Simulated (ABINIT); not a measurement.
**Beyond one shot: InS (Pnnm)**

Wanted: G0W0 and self-consistent gaps of InS (Pnnm), with the cost of the cycles.

Calculated with ABINIT 10.8.3; LDA and many-body steps on it, plane waves.

Most raw output is cut from this account.

The database entry behind the starting cell differs from later determinations by our own check (old, unrefined inner coordinates), so it need not match the best structure at ambient conditions.

## Step 1: The structure

It takes space group Pnnm (No. 58, orthorhombic). Conventional cell: a = 4.443 Å, b = 10.642 Å, c = 3.940 Å, α = 90.00°, β = 90.00°, γ = 90.00°. Nearest to In lie 3 S at 2.56 to 2.58 Å and 1 In at 2.80 Å. S has 3 In at 2.56 to 2.58 Å nearest. Farther neighbours and most contacts between anions are not listed.

Structure file:

```cif
data_structure
_symmetry_space_group_name_H-M 'P 1'
_symmetry_Int_Tables_number 1
_cell_length_a 4.4430
_cell_length_b 10.6420
_cell_length_c 3.9400
_cell_angle_alpha 90.000
_cell_angle_beta 90.000
_cell_angle_gamma 90.000
_cell_volume 186.29
loop_
_atom_site_label
_atom_site_type_symbol
_atom_site_fract_x
_atom_site_fract_y
_atom_site_fract_z
_atom_site_occupancy
In1 In 0.12500 0.12100 0.00000 1
In2 In 0.87500 0.87900 0.00000 1
In3 In 0.62500 0.37900 0.50000 1
In4 In 0.37500 0.62100 0.50000 1
S5 S 0.99500 0.35500 0.00000 1
S6 S 0.00500 0.64500 0.00000 1
S7 S 0.49500 0.14500 0.50000 1
S8 S 0.50500 0.85500 0.50000 1
```

The cell and positions come from the Crystallography Open Database and are kept as given unless a step says otherwise.

## Step 2: Empty states on the mesh, 4×1×4 mesh, 169 bands

This step: ABINIT 10.8.3; DFT, LDA, plane waves, norm-conserving pseudopotentials.

The sums over transitions need many empty states on a uniform mesh; this step solves for them.

Input file run.abi:

```
acell 3*1.0 Angstrom
rprim 
  4.443000000000 0.000000000000 0.000000000000
  0.000000000000 10.642000000000 0.000000000000
  0.000000000000 0.000000000000 3.940000000000
ntypat 2
znucl 49 16
natom 8
typat 1 1 1 1 2 2 2 2
xred 
  0.125000000000 0.121000000000 0.000000000000
  0.875000000000 0.879000000000 0.000000000000
  0.625000000000 0.379000000000 0.500000000000
  0.375000000000 0.621000000000 0.500000000000
  0.995000000000 0.355000000000 0.000000000000
  0.005000000000 0.645000000000 0.000000000000
  0.495000000000 0.145000000000 0.500000000000
  0.505000000000 0.855000000000 0.500000000000
pp_dirpath "pseudos"
pseudos "In.upf, S.upf"
ecut 33
ngkpt 4 1 4
nshiftk 1
shiftk 0 0 0
kptopt 1
chksymbreak 0
iscf -2
irdden 1
istwfk *1
nband 169
nbdbuf 14
tolwfr 1e-09
nstep 60
prtvol 0
indata_prefix "in"
outdata_prefix "out"
tmpdata_prefix "tmp"
```

The run is started by

```
> OMP_NUM_THREADS=1 mpirun -n 4 abinit run.abi > log
```

It took 4 min on 4 MPI ranks of Arm Neoverse V1, shared host; peak memory 0.64 GiB.

This step gave:

* gap: 1.442 eV
* k of the valence top: 0.5, 0, 0
* k of the conduction bottom: 0, 0, 0
* least direct gap: 2.052 eV
* k points computed: 9
* lowest point of the top converged band, above the valence top: 31.64 eV

On this mesh the gap is 1.442 eV.

The density comes from a self-consistent run that is not shown.

## Step 3: Screening, 4×1×4 mesh, 155 bands, screening to 89.8 eV

The RPA dielectric matrix is built and inverted for each q.

This step: RPA screening on LDA, plane waves, norm-conserving pseudopotentials.

Changes to run.abi since step 2:

```diff
@@ -26,10 +26,11 @@
 chksymbreak 0
-iscf -2
-irdden 1
 istwfk *1
-nband 169
-nbdbuf 14
-tolwfr 1e-09
-nstep 60
-prtvol 0
+occopt 1
+irdwfk 1
+optdriver 3
+nband 155
+ecuteps 3.3
+inclvkb 2
+awtr 1
+symchi 1
 indata_prefix "in"
```

Run time: 5.8 min. Hardware: 4 MPI ranks; peak memory 5.6 GiB; 23 min of CPU time.

Numbers from this step:

- ε∞ with local fields, on this mesh, along the program's q direction: 8.460
- the same without local fields: 9.537
- plasma frequency: 28.27 eV
- plane waves in the screening matrix: 353

Local fields lower ε∞ by 11 %. On a Γ-centred mesh this coarse the value itself is usually too large, while a short band sum pulls it down.

## Step 4: G0W0

The self-energy is evaluated for the states that the input lists, and the levels follow from it, in one-shot runs by the linearised quasiparticle equation.

This step: G0W0 on LDA, plane waves, norm-conserving pseudopotentials.

Changes to run.abi since step 3:

```diff
@@ -29,8 +29,17 @@
 irdwfk 1
-optdriver 3
+optdriver 4
 nband 155
+gwcalctyp 0
+ecutsigx 33
+symsigma 1
+nkptgw 2
+kptgw 
+  0.5000000000 0.0000000000 0.0000000000
+  0.0000000000 0.0000000000 0.0000000000
+bdgw 
+  53 56
+  53 56
 ecuteps 3.3
-inclvkb 2
-awtr 1
-symchi 1
+irdscr 1
+ppmodel 1
 indata_prefix "in"
```

Run time: 27 s. Hardware: 4 MPI ranks; peak memory 3.1 GiB; 1.8 min of CPU time.

Numbers from this step:

| Quantity | Value |
| --- | --- |
| G0W0 gap on the points computed | 2.272 eV |
| starting gap on the mesh | 1.442 eV |
| k of the valence top | 0.5, 0, 0 |
| k of the conduction bottom | 0, 0, 0 |
| Z at the valence top | 0.791 |
| Z at the conduction bottom | 0.795 |
| least direct G0W0 gap on the computed points | 2.827 eV |

The gap on the mesh goes from 1.44 eV to 2.27 eV, a correction of +0.83 eV.

## Step 5: evGW0, cycle 1

This step: evGW0 on LDA, plane waves, norm-conserving pseudopotentials.

Changes to run.abi since step 4:

```diff
@@ -31,12 +31,26 @@
 nband 155
-gwcalctyp 0
+gwcalctyp 10
 ecutsigx 33
 symsigma 1
-nkptgw 2
+nkptgw 9
 kptgw 
+  0.0000000000 0.0000000000 0.0000000000
+  0.2500000000 0.0000000000 0.0000000000
   0.5000000000 0.0000000000 0.0000000000
-  0.0000000000 0.0000000000 0.0000000000
+  0.0000000000 0.0000000000 0.2500000000
+  0.2500000000 0.0000000000 0.2500000000
+  0.5000000000 0.0000000000 0.2500000000
+  0.0000000000 0.0000000000 0.5000000000
+  0.2500000000 0.0000000000 0.5000000000
+  0.5000000000 0.0000000000 0.5000000000
 bdgw 
-  53 56
-  53 56
+  41 60
+  41 60
+  41 60
+  41 60
+  41 60
+  41 60
+  41 60
+  41 60
+  41 60
 ecuteps 3.3
```

Wall time 10 min (4 MPI ranks); peak memory 6.7 GiB; 40 min of CPU time.

This step gave:

```yaml
quasiparticle_gap_on_the_mesh: 2.485 eV
gap_of_the_density_functional_on_the_mesh: 1.442 eV
k_of_the_valence_top: 0.5, 0, 0
k_of_the_conduction_bottom: 0, 0, 0
z_at_the_valence_top: 0.791
z_at_the_conduction_bottom: 0.795
least_direct_quasiparticle_gap_on_the_computed_points: 3.015 eV
```

Against G0W0 in ABINIT (4×1×4 mesh, 155 bands, screening to 89.8 eV, Godby-Needs plasmon pole), the gap moves by +0.213 eV. This first cycle still uses the starting levels; it takes the full correction, at all points of the mesh, and its linearised value is 2.272 eV.

## Step 6: evGW0, cycle 2

The corrected levels of the last cycle go back in.

Changes to run.abi since step 5:

```diff
@@ -58,2 +58,3 @@
 ppmodel 1
+irdqps 1
 indata_prefix "in"
```

It took 10 min on 4 MPI ranks; peak memory 6.7 GiB; 41 min of CPU time.

This step gave:

```
quasiparticle gap on the mesh                         : 2.333 eV
gap of the density functional on the mesh             : 1.442 eV
k of the valence top                                  : 0.5, 0, 0
k of the conduction bottom                            : 0, 0, 0
least direct quasiparticle gap on the computed points : 2.875 eV
```

Against the cycle before, the gap moves by −0.152 eV.

## Step 7: evGW0, cycle 3

run.abi is that of step 6.

Wall time 10 min (4 MPI ranks); peak memory 6.7 GiB; 40 min of CPU time.

This step gave:

* quasiparticle gap on the mesh: 2.355 eV
* gap of the density functional on the mesh: 1.442 eV
* k of the valence top: 0.5, 0, 0
* k of the conduction bottom: 0, 0, 0
* least direct quasiparticle gap on the computed points: 2.895 eV

Against the cycle before, the gap moves by +0.022 eV.

## Step 8: evGW0, cycle 4

run.abi is that of step 7.

Wall time 10 min (4 MPI ranks); peak memory 6.7 GiB.

This step gave:

```
quasiparticle gap on the mesh                         : 2.352 eV
gap of the density functional on the mesh             : 1.442 eV
k of the valence top                                  : 0.5, 0, 0
k of the conduction bottom                            : 0, 0, 0
least direct quasiparticle gap on the computed points : 2.892 eV
```

Against the cycle before, the gap moves by −0.003 eV.

## Step 9: Screening, 4×1×4 mesh, 155 bands, screening to 89.8 eV

This step: RPA screening on LDA, plane waves, norm-conserving pseudopotentials.

Input file run.abi:

```
acell 3*1.0 Angstrom
rprim 
  4.443000000000 0.000000000000 0.000000000000
  0.000000000000 10.642000000000 0.000000000000
  0.000000000000 0.000000000000 3.940000000000
ntypat 2
znucl 49 16
natom 8
typat 1 1 1 1 2 2 2 2
xred 
  0.125000000000 0.121000000000 0.000000000000
  0.875000000000 0.879000000000 0.000000000000
  0.625000000000 0.379000000000 0.500000000000
  0.375000000000 0.621000000000 0.500000000000
  0.995000000000 0.355000000000 0.000000000000
  0.005000000000 0.645000000000 0.000000000000
  0.495000000000 0.145000000000 0.500000000000
  0.505000000000 0.855000000000 0.500000000000
pp_dirpath "pseudos"
pseudos "In.upf, S.upf"
ecut 33
ngkpt 4 1 4
nshiftk 1
shiftk 0 0 0
kptopt 1
chksymbreak 0
istwfk *1
occopt 1
irdwfk 1
optdriver 3
nband 155
ecuteps 3.3
inclvkb 2
awtr 1
symchi 1
gwcalctyp 10
mbpt_sciss 1.082 eV
nqptdm 1
qptdm 
  0 0 0
indata_prefix "in"
outdata_prefix "out"
tmpdata_prefix "tmp"
```

Elapsed: 3 min, on 4 MPI ranks; peak memory 5.6 GiB.

Numbers from this step:

```
ε∞ with local fields, on this mesh, along the program's q direction : 7.052
the same without local fields                                       : 7.849
plasma frequency                                                    : 28.27 eV
plane waves in the screening matrix                                 : 353
```

This screening uses the functional's bands under a rigid shift, the mean opening of the cycle before.

## Step 10: Screening, 4×1×4 mesh, 155 bands, screening to 89.8 eV

This step: RPA screening on LDA from quasiparticle energies, plane waves, norm-conserving pseudopotentials.

Changes to run.abi since step 9:

```diff
@@ -35,7 +35,14 @@
 symchi 1
+irdqps 1
 gwcalctyp 10
-mbpt_sciss 1.082 eV
-nqptdm 1
+nqptdm 8
 qptdm 
-  0 0 0
+  0.2500000000 0.0000000000 0.0000000000
+  0.5000000000 0.0000000000 0.0000000000
+  0.0000000000 0.0000000000 0.2500000000
+  0.2500000000 0.0000000000 0.2500000000
+  0.5000000000 0.0000000000 0.2500000000
+  0.0000000000 0.0000000000 0.5000000000
+  0.2500000000 0.0000000000 0.5000000000
+  0.5000000000 0.0000000000 0.5000000000
 indata_prefix "in"
```

Input file mrgscr.stdin:

```
2
merged
q0_SCR
out_SCR
1
```

The run is started by

```
> OMP_NUM_THREADS=1 mpirun -n 4 abinit run.abi > log; mrgscr < mrgscr.stdin
```

Elapsed: 2.9 min, on 4 MPI ranks; peak memory 5.2 GiB.

Numbers from this step:

| Quantity | Value |
| --- | --- |
| plasma frequency | 28.27 eV |
| plane waves in the screening matrix | 353 |

This screening reads the quasiparticle levels of the cycle before.

## Step 11: evGW, cycle 1

This step: evGW on LDA, plane waves, norm-conserving pseudopotentials.

Changes to run.abi since step 10:

```diff
@@ -29,12 +29,10 @@
 irdwfk 1
-optdriver 3
+optdriver 4
 nband 155
-ecuteps 3.3
-inclvkb 2
-awtr 1
-symchi 1
-irdqps 1
 gwcalctyp 10
-nqptdm 8
-qptdm 
+ecutsigx 33
+symsigma 1
+nkptgw 9
+kptgw 
+  0.0000000000 0.0000000000 0.0000000000
   0.2500000000 0.0000000000 0.0000000000
@@ -47,2 +45,16 @@
   0.5000000000 0.0000000000 0.5000000000
+bdgw 
+  41 60
+  41 60
+  41 60
+  41 60
+  41 60
+  41 60
+  41 60
+  41 60
+  41 60
+ecuteps 3.3
+irdscr 1
+ppmodel 1
+irdqps 1
 indata_prefix "in"
```

The run is started by

```
> OMP_NUM_THREADS=1 mpirun -n 4 abinit run.abi > log
```

The job ended after 9.9 min (4 MPI ranks; peak memory 6.7 GiB; 40 min of CPU time).

Numbers from this step:

* quasiparticle gap on the mesh: 2.448 eV
* gap of the density functional on the mesh: 1.442 eV
* k of the valence top: 0.5, 0, 0
* k of the conduction bottom: 0, 0, 0
* least direct quasiparticle gap on the computed points: 3.003 eV

Against G0W0 in ABINIT (4×1×4 mesh, 155 bands, screening to 89.8 eV, Godby-Needs plasmon pole), the gap moves by +0.176 eV.

## Step 12: Screening, 4×1×4 mesh, 155 bands, screening to 89.8 eV

This step: RPA screening on LDA, plane waves, norm-conserving pseudopotentials.

Input file run.abi:

```
acell 3*1.0 Angstrom
rprim 
  4.443000000000 0.000000000000 0.000000000000
  0.000000000000 10.642000000000 0.000000000000
  0.000000000000 0.000000000000 3.940000000000
ntypat 2
znucl 49 16
natom 8
typat 1 1 1 1 2 2 2 2
xred 
  0.125000000000 0.121000000000 0.000000000000
  0.875000000000 0.879000000000 0.000000000000
  0.625000000000 0.379000000000 0.500000000000
  0.375000000000 0.621000000000 0.500000000000
  0.995000000000 0.355000000000 0.000000000000
  0.005000000000 0.645000000000 0.000000000000
  0.495000000000 0.145000000000 0.500000000000
  0.505000000000 0.855000000000 0.500000000000
pp_dirpath "pseudos"
pseudos "In.upf, S.upf"
ecut 33
ngkpt 4 1 4
nshiftk 1
shiftk 0 0 0
kptopt 1
chksymbreak 0
istwfk *1
occopt 1
irdwfk 1
optdriver 3
nband 155
ecuteps 3.3
inclvkb 2
awtr 1
symchi 1
gwcalctyp 10
mbpt_sciss 1.213 eV
nqptdm 1
qptdm 
  0 0 0
indata_prefix "in"
outdata_prefix "out"
tmpdata_prefix "tmp"
```

Elapsed: 3 min, on 4 MPI ranks; peak memory 5.6 GiB; 12 min of CPU time.

Numbers from this step:

```
ε∞ with local fields, on this mesh, along the program's q direction : 6.920
the same without local fields                                       : 7.693
plasma frequency                                                    : 28.27 eV
plane waves in the screening matrix                                 : 353
```

This screening uses the functional's bands under a rigid shift, the mean opening of the cycle before.

## Step 13: Screening, 4×1×4 mesh, 155 bands, screening to 89.8 eV

This step: RPA screening on LDA from quasiparticle energies, plane waves, norm-conserving pseudopotentials.

Changes to run.abi since step 12:

```diff
@@ -35,7 +35,14 @@
 symchi 1
+irdqps 1
 gwcalctyp 10
-mbpt_sciss 1.213 eV
-nqptdm 1
+nqptdm 8
 qptdm 
-  0 0 0
+  0.2500000000 0.0000000000 0.0000000000
+  0.5000000000 0.0000000000 0.0000000000
+  0.0000000000 0.0000000000 0.2500000000
+  0.2500000000 0.0000000000 0.2500000000
+  0.5000000000 0.0000000000 0.2500000000
+  0.0000000000 0.0000000000 0.5000000000
+  0.2500000000 0.0000000000 0.5000000000
+  0.5000000000 0.0000000000 0.5000000000
 indata_prefix "in"
```

mrgscr.stdin is that of step 10.

The run is started by

```
> OMP_NUM_THREADS=1 mpirun -n 4 abinit run.abi > log; mrgscr < mrgscr.stdin
```

The job ended after 2.9 min (4 MPI ranks; peak memory 5.2 GiB).

Numbers from this step:

* plasma frequency: 28.27 eV
* plane waves in the screening matrix: 353

This screening reads the quasiparticle levels of the cycle before.

## Step 14: evGW, cycle 2

This step: evGW on LDA, plane waves, norm-conserving pseudopotentials.

Changes to run.abi since step 13:

```diff
@@ -29,12 +29,10 @@
 irdwfk 1
-optdriver 3
+optdriver 4
 nband 155
-ecuteps 3.3
-inclvkb 2
-awtr 1
-symchi 1
-irdqps 1
 gwcalctyp 10
-nqptdm 8
-qptdm 
+ecutsigx 33
+symsigma 1
+nkptgw 9
+kptgw 
+  0.0000000000 0.0000000000 0.0000000000
   0.2500000000 0.0000000000 0.0000000000
@@ -47,2 +45,16 @@
   0.5000000000 0.0000000000 0.5000000000
+bdgw 
+  41 60
+  41 60
+  41 60
+  41 60
+  41 60
+  41 60
+  41 60
+  41 60
+  41 60
+ecuteps 3.3
+irdscr 1
+ppmodel 1
+irdqps 1
 indata_prefix "in"
```

The run is started by

```
> OMP_NUM_THREADS=1 mpirun -n 4 abinit run.abi > log
```

The job ended after 9.9 min (4 MPI ranks; peak memory 6.7 GiB).

Numbers from this step:

```
quasiparticle gap on the mesh                         : 2.45 eV
gap of the density functional on the mesh             : 1.442 eV
k of the valence top                                  : 0.5, 0, 0
k of the conduction bottom                            : 0, 0, 0
least direct quasiparticle gap on the computed points : 3.005 eV
```

Against the cycle before, the gap moves by +0.002 eV.

## Step 15: The runs together

Times are wall times on 4 MPI ranks of Arm Neoverse V1, shared host, good to a factor of about two. A run's time includes the screening step that it read.

| run | mesh | bands | screening cutoff (eV) | DFT gap (eV) | gap on the mesh (eV) | direct (eV) | ε∞ used | time |
| --- | --- | --- | --- | --- | --- | --- | --- | --- |
| G0W0 | 4×1×4 | 155 | 89.8 | 1.442 | 2.272 | 2.827 | 8.46 | 6.3 min |
| evGW0, cycle 1 | 4×1×4 | 155 | 89.8 | 1.442 | 2.485 | 3.015 | 8.46 | 16 min |
| evGW0, cycle 2 | 4×1×4 | 155 | 89.8 | 1.442 | 2.333 | 2.875 | 8.46 | 16 min |
| evGW0, cycle 3 | 4×1×4 | 155 | 89.8 | 1.442 | 2.355 | 2.895 | 8.46 | 16 min |
| evGW0, cycle 4 | 4×1×4 | 155 | 89.8 | 1.442 | 2.352 | 2.892 | 8.46 | 16 min |
| evGW, cycle 1 | 4×1×4 | 155 | 89.8 | 1.442 | 2.448 | 3.003 | 7.05 | 16 min |
| evGW, cycle 2 | 4×1×4 | 155 | 89.8 | 1.442 | 2.450 | 3.005 | 6.92 | 16 min |

## Step 16: What came out

| Quantity | Value |
| --- | --- |
| G0W0 | 2.272 eV |
| evGW0, cycle 1 | 2.485 eV |
| evGW0, cycle 2 | 2.333 eV |
| evGW0, cycle 3 | 2.355 eV |
| evGW0, cycle 4 | 2.352 eV |
| evGW, cycle 1 | 2.448 eV |
| evGW, cycle 2 | 2.450 eV |
| known limits | not at the basis limit; no spin-orbit coupling; coarse k mesh |

**Reading.** Only the bands that the input lists are updated; the others, empty or deep, keep the functional's energies or take a rigid shift. The evGW loop starts from the last levels of evGW0, so its cycles and time come on top of those. evGW0 ends at 2.35 eV, +0.08 eV from G0W0, after 4 cycles that took 40 min beside the first screening; the last moved the gap by 0.003 eV. evGW ends at 2.45 eV, +0.18 eV from G0W0, after 2 cycles that took 32 min beside the first screening; the last moved the gap by 0.002 eV. The first cycle of evGW0 takes the full correction, without the factor Z, so it overshoots the one-shot value. Bands and cutoff are finite, so the gap is not at the basis limit. The miss can reach some tenths of an eV and take either sign; the mesh is an error of its own. A denser mesh or path gives a starting gap of 0.55 eV: the GW mesh misses a band edge, so its gaps are not the fundamental one. The 4×1×4 mesh is coarse for this cell, which bears on the long-range parts of exchange and screening. In the updated screening the q = 0 part is built from Kohn-Sham bands under a rigid shift, the other q from the quasiparticle levels. The many-body steps are scalar-relativistic: spin-orbit coupling is not in them.

[Paths, hosts, dates, memory and timing lines, banners, echoed tables and standing remarks are left out of the program output.]

[Logs are printed without paths, hosts, clocks, repeated set-up lines and the standing remarks that a program may print on its own settings, such as how far it seeks lower states.]

[Runs of the session that timed out or met a known fault of the program may be left out.]

[Hosts, paths, dates, database ids (printed as entryN), source tags and the programs' standing remarks are cut or masked in the printed files.]

[G0W0 gaps are taken among the corrected bands and points alone; a level outside them can change the order at an edge.]

[Where the unnamed code stands beside ABINIT at settings called matched, ABINIT's density can come from a denser mesh and the files from another edition; pairs whose starting gaps differed by over 0.03 eV were left out, so agreement reads better than it is.]
